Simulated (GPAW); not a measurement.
CdTe (P6_3mc), treated twice.

```xyz
4
Lattice="4.6333 0.0000 0.0000 -2.3166 4.0125 0.0000 0.0000 0.0000 7.6024" Properties=species:S:1:pos:R:3 pbc="T T T"
Cd    0.0000    2.6750    0.0028
Cd    2.3166    1.3375    3.8040
Te    0.0000    2.6750    2.8481
Te    2.3166    1.3375    6.6494
```

The cell and positions are those that the Materials Project relaxed with its own functionals (PBE, PBE+U or r2SCAN), kept fixed. This is not the form that CdTe usually takes at ambient conditions. Spin-orbit coupling is left out unless a run names it.

The first (GPAW, G0W0 on LDA, PAW, 3×3×2 mesh, 320 bands, screening to 100 eV, Godby-Needs plasmon pole) moved the gap on the mesh from 0.43 eV to 1.32 eV.

What gap does the second give (GPAW, G0W0 with rALDA vertex on LDA, PAW, 3×3×2 mesh, 149 bands, screening to 60 eV, Godby-Needs plasmon pole)?

1.35 eV, that is +0.03 eV from the first. 

These stock PAW sets were not made for GW; the filled d or f shell of Te lies in the frozen core, which bears on start and correction.

In the G0W0 with rALDA vertex run levels were corrected at 1 k point alone, so a gap called «on the mesh» is the least over those, and an edge elsewhere would be missed.

Measured cost of this study's runs, whether or not they are used above (GPAW, LDA, CdTe, 4 atoms, k-mesh 3×3×2, cutoff 450 eV), all on 4 MPI ranks of AMD EPYC 9R14 (Zen 4), shared host:

| run | bands | screening cutoff | frequencies | wall time |
| --- | --- | --- | --- | --- |
| states at fixed density | 330 | – | – | 28 s |
| GW | 320 | 100 eV | plasmon pole | 8.4 min |
| GW | 149 | 60 eV | plasmon pole | 1.9 min |

Each time is that of one step. Some steps read the files of earlier runs, which need not all be listed here.

[Paths, hosts, dates, memory and timing lines, banners, echoed tables and standing remarks are left out of the program output.]

[Logs are printed without paths, hosts, clocks, repeated set-up lines and the standing remarks that a program may print on its own settings, such as how far it seeks lower states.]

[Runs of the session that timed out or met a known fault of the program may be left out.]

[Hosts, paths, dates, database ids (printed as entryN), source tags and the programs' standing remarks are cut or masked in the printed files.]
